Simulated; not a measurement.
# Levels of theory for the phonons of SnTe (Fm-3m), part 2 of 3

Aim: how much do the phonons of SnTe (Fm-3m) hang on the functional and the potentials, and what does each cost?

DFT PBEsol, scalar-relativistic, plane waves, PAW (the session's first sound run).

So far, highest optical mode at the zone centre (no LO-TO term) (cm⁻¹): step 4 (phonons at this level, cutoff 420 eV, spin none) -22.6.

The database entry behind the starting cell differs from later determinations by our own check (about 0.3 % short), so it need not match the best structure at ambient conditions.

**5. Relaxation at the next level, cutoff 420 eV, spin none**

LDA is the simplest rung. It overbinds, so a smaller cell is to be expected. The cell is relaxed at this level first, starting from the base cell; the level goes from PBEsol, PAW to LDA, PAW.

This step: DFT LDA, scalar-relativistic, plane waves, PAW.

The input, input.yaml:

```yaml
crystal:
  lattice:
    - [0.0, 3.1442028973, 3.1442028973]
    - [3.1442028973, 0.0, 3.1442028973]
    - [3.1442028973, 3.1442028973, 0.0]
  atoms:
    - { symbol: Sn, position: [0.0, 0.0, 0.0] }
    - { symbol: Te, position: [0.5, 0.5, 0.5] }
kpoints:
  mp_grid: { grid: [8, 8, 8] }
hamiltonian:
  xc: lda
scf:
  occupations: { method: gaussian, width: 0.01 }
output:
  forces: true
  stress: true
  eigenvalues: true
relax:
  adjacent_minimum: "off"
  f_tol: 0.001
  max_steps: 60
  cell: { stress_tol: 0.01 }
```

The run is started by

```console
$ dft run input.yaml --threads 4 --pin off --max-ram 16384MiB --backend cpu --events-out ev --progress --plain --runs-dir out
```

Numbers of over 12 decimals in the logs are rounded to 6 here.

The program printed:

```text
[...]
Crystal: 2 atoms, lattice volume = 62.167 Å³
Basis set: ecut = 420 eV, 1243 PW (Γ)
Bands: 19, of which v1, the nominal top of the filled ones, is band 15 counted from 1 (14 counted from 0)
Symmetry: 48 space group operations
[...]
k-points: 29 of 512
[...]
k-point 28: bands = [... 11 lower, 2.2725, 4.8290, 4.8290, 9.0153, 10.6339, 14.4679, 14.4679, 15.9774]
--- Relaxed structure (4 steps of the walk, 4 accepted, 1 SCFs on fresh bases) ---
[...]
cell:  # Å, volume = 60.6234 Å³
    - [0, 3.117957, 3.117957]
    - [3.117957, 0, 3.117957]
    - [3.117957, 3.117957, 0]
  atoms:
    - { symbol: Sn, position: [0, 0, 0] }
    - { symbol: Te, position: [0.5, 0.5, 0.5] }
[key lines of the parts left out:]
SCF converged after 9 iterations
Free energy (F): -12707.275611 eV
Fermi energy:    9.855600 eV
P = ⅓ Tr σ = -0.0014 GPa (-0.014 kbar)
```

It took 3.7 s on 4 threads of Arm Neoverse V1, shared host; peak memory 0.37 GiB.

Step by step:

```tsv
step	energy less that of the first step (eV)	largest force component (eV/Å)	pressure (GPa)	volume (Å³)
1	0.0000	0.0000	-1.22	62.17
2	-0.0054	0.0000	0.55	59.99
3	-0.0063	0.0000	-0.02	60.65
4	-0.0063	0.0000	0.00	60.62
5*	-0.0060	0.0000	0.00	60.62
```

Relaxation steps marked * repeat the geometry before them on a plane-wave basis chosen anew for their cell, so energy and pressure can jump there.

Forces are held to the 48 operations that the run works with; a distortion that breaks them can't arise in this run.

```tsv
conventional cell, symmetrised	before	after	change
a (Å)	6.288	6.236	-0.8 %
b (Å)	6.288	6.236	-0.8 %
c (Å)	6.288	6.236	-0.8 %
volume (Å³/atom)	31.08	30.31	-2.5 %
```

The relaxed structure:

```xyz
2
Lattice="0.0000 3.1180 3.1180 3.1180 0.0000 3.1180 3.1180 3.1180 0.0000" Properties=species:S:1:pos:R:3 pbc="T T T"
Sn    0.0000    0.0000    0.0000
Te    3.1180    3.1180    3.1180
```

This step gave:

```yaml
pressure: -0.001414 GPa
gap_on_the_k_mesh: 0.1974 eV
volume_per_atom: 30.31 Å³
direct_gap_on_mesh: 0.1974 eV
```

The volume is 30.31 Å³/atom, -2.5 % against the base level.

**6. Phonons at this level, cutoff 420 eV, spin none (run 2)**

Phonons at this level's own cell.

input.yaml, the sections that differ from step 5:

```yaml
crystal:
  lattice:
    - [0.0, 3.117957118, 3.117957118]
    - [3.117957118, 0.0, 3.117957118]
    - [3.117957118, 3.117957118, 0.0]
  atoms:
    - { symbol: Sn, position: [0.0, 0.0, 0.0] }
    - { symbol: Te, position: [0.5, 0.5, 0.5] }
output:
  eigenvalues: true
phonons:
  method: dfpt
# kpoints, hamiltonian, scf: as in step 5
# relax: removed
```

The program printed:

```text
[...]
Crystal: 2 atoms, lattice volume = 60.623 Å³
Basis set: ecut = 420 eV, 1243 PW (Γ), exchange–correlation on 60×60×60 points (8 copies of the dense FFT grid, shifted against one another)
Bands: 19, of which v1, the nominal top of the filled ones, is band 15 counted from 1 (14 counted from 0)
Symmetry: 48 space group operations
k-points: 59 of 512 (irreducible under 8 space group operations, time reversal used)
[...]
k-point 1: bands = [... 11 lower, 4.3549, 7.6541, 7.6541, 8.1554, 12.4990, 12.4990, 12.5258, 14.5104]
  k-point 2: bands = [... 11 lower, 3.0157, 7.7427, 7.7427, 8.8630, 11.3756, 11.3756, 11.4466, 14.9349]
  k-point 58: bands = [... 11 lower, 2.2725, 4.8290, 4.8290, 9.0153, 10.6339, 14.4679, 14.4679, 15.9774]
[...]
ASR residual: 4.714e-5 → 0.000e0 eV/Å²; symmetrization residual: 1.120e-4 eV/Å²
  ASR residual per site (eV/Å²): 4.69e-5 4.71e-5
  Γ frequencies (cm⁻¹): -18.50 -18.50 -18.50 0.00 0.00 0.00
[...]
[key lines of the parts left out:]
SCF converged after 8 iterations
Free energy (F): -12707.275611 eV
Fermi energy:    9.855600 eV
```

Run time: 6.6 s. Hardware: 4 threads; peak memory 0.52 GiB; 24 s of CPU time.

Without the LO-TO term. Patterns of degenerate modes are one choice out of their space. Modes at Γ, with each element's share of the kinetic energy (negative means imaginary):

```tsv
mode	frequency (cm⁻¹)	symmetry	Sn %	Te %
1	-18.5	T1u	52	48
2	-18.5	T1u	52	48
3	-18.5	T1u	52	48
4	0.0	acoustic	48	52
5	0.0	acoustic	48	52
6	0.0	acoustic	48	52
```

The highest optical mode at the zone centre (no LO-TO term) is -18.5 cm⁻¹, +4.1 cm⁻¹ against the base run, at a volume -2.5 % from the base.

**7. Relaxation at the next level, cutoff 420 eV, spin none (run 2)**

PBE is the common GGA; it tends to give cells a little large. The cell is relaxed at this level first, starting from the base cell; the level goes from PBEsol, PAW to PBE, PAW.

This step: DFT PBE, scalar-relativistic, plane waves, PAW.

The input, input.yaml:

```yaml
crystal:
  lattice:
    - [0.0, 3.1442028973, 3.1442028973]
    - [3.1442028973, 0.0, 3.1442028973]
    - [3.1442028973, 3.1442028973, 0.0]
  atoms:
    - { symbol: Sn, position: [0.0, 0.0, 0.0] }
    - { symbol: Te, position: [0.5, 0.5, 0.5] }
kpoints:
  mp_grid: { grid: [8, 8, 8] }
hamiltonian:
  xc: pbe
scf:
  occupations: { method: gaussian, width: 0.01 }
output:
  forces: true
  stress: true
  eigenvalues: true
  write_density: true
  write_potential: true
  elf: true
  volumetric_format: npy
relax:
  adjacent_minimum: "off"
  f_tol: 0.001
  max_steps: 60
  cell: { stress_tol: 0.01 }
```

The program printed:

```text
[...]
Crystal: 2 atoms, lattice volume = 62.167 Å³
Basis set: ecut = 420 eV, 1243 PW (Γ), exchange–correlation on 60×60×60 points (8 copies of the dense FFT grid, shifted against one another)
Bands: 19, of which v1, the nominal top of the filled ones, is band 15 counted from 1 (14 counted from 0)
Symmetry: 48 space group operations
[...]
k-points: 29 of 512
[...]
k-point 28: bands = [... 11 lower, 1.7037, 4.4055, 4.4055, 8.0906, 9.7598, 13.4996, 13.4996, 14.7824]
--- Relaxed structure (4 steps of the walk, 4 accepted, 1 SCFs on fresh bases) ---
[...]
cell:  # Å, volume = 65.9341 Å³
    - [0, 3.206466, 3.206466]
    - [3.206466, 0, 3.206466]
    - [3.206466, 3.206466, 0]
  atoms:
    - { symbol: Sn, position: [0, 0, 0] }
    - { symbol: Te, position: [0.5, 0.5, 0.5] }
[key lines of the parts left out:]
SCF converged after 7 iterations
Free energy (F): -13004.745209 eV
Fermi energy:    8.928012 eV
P = ⅓ Tr σ = -0.0028 GPa (-0.028 kbar)
```

Run time: 4 s. Hardware: 4 threads; peak memory 0.39 GiB.

Step by step:

```tsv
step	energy less that of the first step (eV)	largest force component (eV/Å)	pressure (GPa)	volume (Å³)
1	0.0000	0.0000	2.62	62.17
2	-0.0257	0.0000	-0.64	67.02
3	-0.0280	0.0000	-0.04	66.01
4	-0.0280	0.0000	0.00	65.93
5*	-0.0287	0.0000	0.00	65.93
```

Relaxation steps marked * repeat the geometry before them on a plane-wave basis chosen anew for their cell, so energy and pressure can jump there.

Forces are held to the 48 operations that the run works with; a distortion that breaks them can't arise in this run.

```tsv
conventional cell, symmetrised	before	after	change
a (Å)	6.288	6.413	+2.0 %
b (Å)	6.288	6.413	+2.0 %
c (Å)	6.288	6.413	+2.0 %
volume (Å³/atom)	31.08	32.97	+6.1 %
```

Final coordinates:

```xyz
2
Lattice="0.0000 3.2065 3.2065 3.2065 0.0000 3.2065 3.2065 3.2065 0.0000" Properties=species:S:1:pos:R:3 pbc="T T T"
Sn    0.0000    0.0000    0.0000
Te    3.2065    3.2065    3.2065
```

The volume is 32.97 Å³/atom, +6.1 % against the base level.

**8. Phonons at this level, cutoff 420 eV, spin none (run 3)**

Phonons at this level's own cell.

input.yaml, the sections that differ from step 7:

```yaml
crystal:
  lattice:
    - [0.0, 3.2064656825, 3.2064656825]
    - [3.2064656825, 0.0, 3.2064656825]
    - [3.2064656825, 3.2064656825, 0.0]
  atoms:
    - { symbol: Sn, position: [0.0, 0.0, 0.0] }
    - { symbol: Te, position: [0.5, 0.5, 0.5] }
output:
  eigenvalues: true
phonons:
  method: dfpt
# kpoints, hamiltonian, scf: as in step 7
# relax: removed
```

The program printed:

```text
[...]
Crystal: 2 atoms, lattice volume = 65.934 Å³
Basis set: ecut = 420 eV, 1243 PW (Γ), exchange–correlation on 64×64×64 points (8 copies of the dense FFT grid, shifted against one another)
Bands: 19, of which v1, the nominal top of the filled ones, is band 15 counted from 1 (14 counted from 0)
Symmetry: 48 space group operations
k-points: 59 of 512 (irreducible under 8 space group operations, time reversal used)
[...]
k-point 1: bands = [... 11 lower, 3.4478, 6.9305, 6.9305, 7.3028, 11.5264, 11.5264, 11.5345, 13.7122]
  k-point 2: bands = [... 11 lower, 2.3268, 7.0117, 7.0117, 7.9190, 10.4950, 10.4950, 10.5003, 14.1023]
  k-point 58: bands = [... 11 lower, 1.7037, 4.4055, 4.4055, 8.0906, 9.7598, 13.4996, 13.4996, 14.7824]
[...]
ASR residual: 1.533e-4 → 0.000e0 eV/Å²; symmetrization residual: 8.677e-5 eV/Å²
  ASR residual per site (eV/Å²): 8.77e-5 1.53e-4
  Γ frequencies (cm⁻¹): -67.40 -67.40 -67.40 0.00 0.00 0.00
[...]
[key lines of the parts left out:]
SCF converged after 10 iterations
Free energy (F): -13004.745209 eV
Fermi energy:    8.928012 eV
```

Elapsed: 6.7 s, on 4 threads; peak memory 0.56 GiB.

The highest optical mode at the zone centre (no LO-TO term) is -67.4 cm⁻¹, -44.8 cm⁻¹ against the base run, at a volume +6.1 % from the base.

**9. Relaxation at the next level, cutoff 500 eV, spin none**

The meta-GGA r2SCAN uses the kinetic energy density and often gives cells nearer experiment than a GGA. The cell is relaxed at this level first, starting from the base cell; the level goes from PBEsol, PAW to r2SCAN, PAW, with a cutoff of 500 eV.

This step: DFT r2SCAN, scalar-relativistic, plane waves, PAW.

The input, input.yaml:

```yaml
crystal:
  lattice:
    - [0.0, 3.1442028973, 3.1442028973]
    - [3.1442028973, 0.0, 3.1442028973]
    - [3.1442028973, 3.1442028973, 0.0]
  atoms:
    - { symbol: Sn, position: [0.0, 0.0, 0.0] }
    - { symbol: Te, position: [0.5, 0.5, 0.5] }
kpoints:
  mp_grid: { grid: [8, 8, 8] }
hamiltonian:
  xc: r2scan
scf:
  occupations: { method: gaussian, width: 0.01 }
output:
  forces: true
  stress: true
  eigenvalues: true
relax:
  adjacent_minimum: "off"
  f_tol: 0.001
  max_steps: 60
  cell: { stress_tol: 0.01 }
```

The program printed:

```text
[...]
Crystal: 2 atoms, lattice volume = 62.167 Å³
Basis set: ecut = 500 eV, 1591 PW (Γ), exchange–correlation on 144×144×144 points (64 copies of the dense FFT grid, shifted against one another)
Bands: 19, of which v1, the nominal top of the filled ones, is band 15 counted from 1 (14 counted from 0)
Symmetry: 48 space group operations
[...]
k-points: 29 of 512
[...]
k-point 28: bands = [... 11 lower, 1.5807, 4.2363, 4.2363, 8.2016, 10.0716, 14.0448, 14.0448, 15.4123]
--- Relaxed structure (4 steps of the walk, 4 accepted, 1 SCFs on fresh bases) ---
[...]
cell:  # Å, volume = 64.7398 Å³
    - [0, 3.186988, 3.186988]
    - [3.186988, 0, 3.186988]
    - [3.186988, 3.186988, 0]
  atoms:
    - { symbol: Sn, position: [0, 0, 0] }
    - { symbol: Te, position: [0.500000, 0.500000, 0.500000] }
[key lines of the parts left out:]
SCF converged after 6 iterations
Free energy (F): -13033.984438 eV
Fermi energy:    9.297721 eV
P = ⅓ Tr σ = 0.0054 GPa (0.054 kbar)
```

The job ended after 9.1 s (4 threads; peak memory 0.59 GiB; 34 s of CPU time).

The steps of the relaxation:

```tsv
step	energy less that of the first step (eV)	largest force component (eV/Å)	pressure (GPa)	volume (Å³)
1	0.0000	0.0000	1.95	62.17
2	-0.0128	0.0000	-0.68	65.77
3	-0.0151	0.0000	-0.04	64.80
4	-0.0151	0.0000	0.00	64.74
5*	-0.0153	0.0000	0.01	64.74
```

Relaxation steps marked * repeat the geometry before them on a plane-wave basis chosen anew for their cell, so energy and pressure can jump there.

The run keeps the 48 symmetry operations that it works with, so distortions that break them were not tested.

```tsv
conventional cell, symmetrised	before	after	change
a (Å)	6.288	6.374	+1.4 %
b (Å)	6.288	6.374	+1.4 %
c (Å)	6.288	6.374	+1.4 %
volume (Å³/atom)	31.08	32.37	+4.1 %
```

Final coordinates:

```xyz
2
Lattice="0.0000 3.1870 3.1870 3.1870 0.0000 3.1870 3.1870 3.1870 0.0000" Properties=species:S:1:pos:R:3 pbc="T T T"
Sn    0.0000    0.0000    0.0000
Te    3.1870    3.1870    3.1870
```

The volume is 32.37 Å³/atom, +4.1 % against the base level.

The cell grew by 4.1 % in volume.

**10. Phonons at this level, cutoff 500 eV, spin none**

Phonons at this level's own cell.

input.yaml, the sections that differ from step 9:

```yaml
crystal:
  lattice:
    - [0.0, 3.1869875906, 3.1869875906]
    - [3.1869875906, 0.0, 3.1869875906]
    - [3.1869875906, 3.1869875906, 0.0]
  atoms:
    - { symbol: Sn, position: [0.0, 0.0, 0.0] }
    - { symbol: Te, position: [0.5, 0.5, 0.5] }
output:
  eigenvalues: true
phonons:
  method: dfpt
# kpoints, hamiltonian, scf: as in step 9
# relax: removed
```

The program printed:

```text
[...]
Crystal: 2 atoms, lattice volume = 64.740 Å³
Basis set: ecut = 500 eV, 1639 PW (Γ), exchange–correlation on 180×180×180 points (125 copies of the dense FFT grid, shifted against one another)
Bands: 19, of which v1, the nominal top of the filled ones, is band 15 counted from 1 (14 counted from 0)
Symmetry: 48 space group operations
k-points: 59 of 512 (irreducible under 8 space group operations, time reversal used)
[...]
k-point 1: bands = [... 11 lower, 3.6063, 6.8669, 6.8669, 7.3890, 11.9040, 11.9040, 11.9784, 14.2224]
  k-point 2: bands = [... 11 lower, 2.2928, 6.9598, 6.9598, 8.1627, 10.7856, 10.7856, 10.9279, 14.6504]
  k-point 58: bands = [... 11 lower, 1.5807, 4.2364, 4.2364, 8.2016, 10.0716, 14.0448, 14.0448, 15.4123]
[...]
ASR residual: 1.231e-4 → 0.000e0 eV/Å²; symmetrization residual: 8.414e-5 eV/Å²
  ASR residual per site (eV/Å²): 2.67e-5 1.23e-4
  Γ frequencies (cm⁻¹): -62.75 -62.75 -62.75 0.00 0.00 0.00
[...]
[key lines of the parts left out:]
SCF converged after 9 iterations
Free energy (F): -13033.984512 eV
Fermi energy:    9.297726 eV
```

Wall time 29 s (4 threads); peak memory 1.8 GiB.

The highest optical mode at the zone centre (no LO-TO term) is -62.8 cm⁻¹, -40.1 cm⁻¹ against the base run, at a volume +4.1 % from the base.

[end of part 2 of 3]

[Logs are printed without paths, hosts, clocks, repeated set-up lines and the standing remarks that a program may print on its own settings, such as how far it seeks lower states.]

[Hosts, paths, dates, database ids (printed as entryN), source tags and the programs' standing remarks are cut or masked in the printed files.]
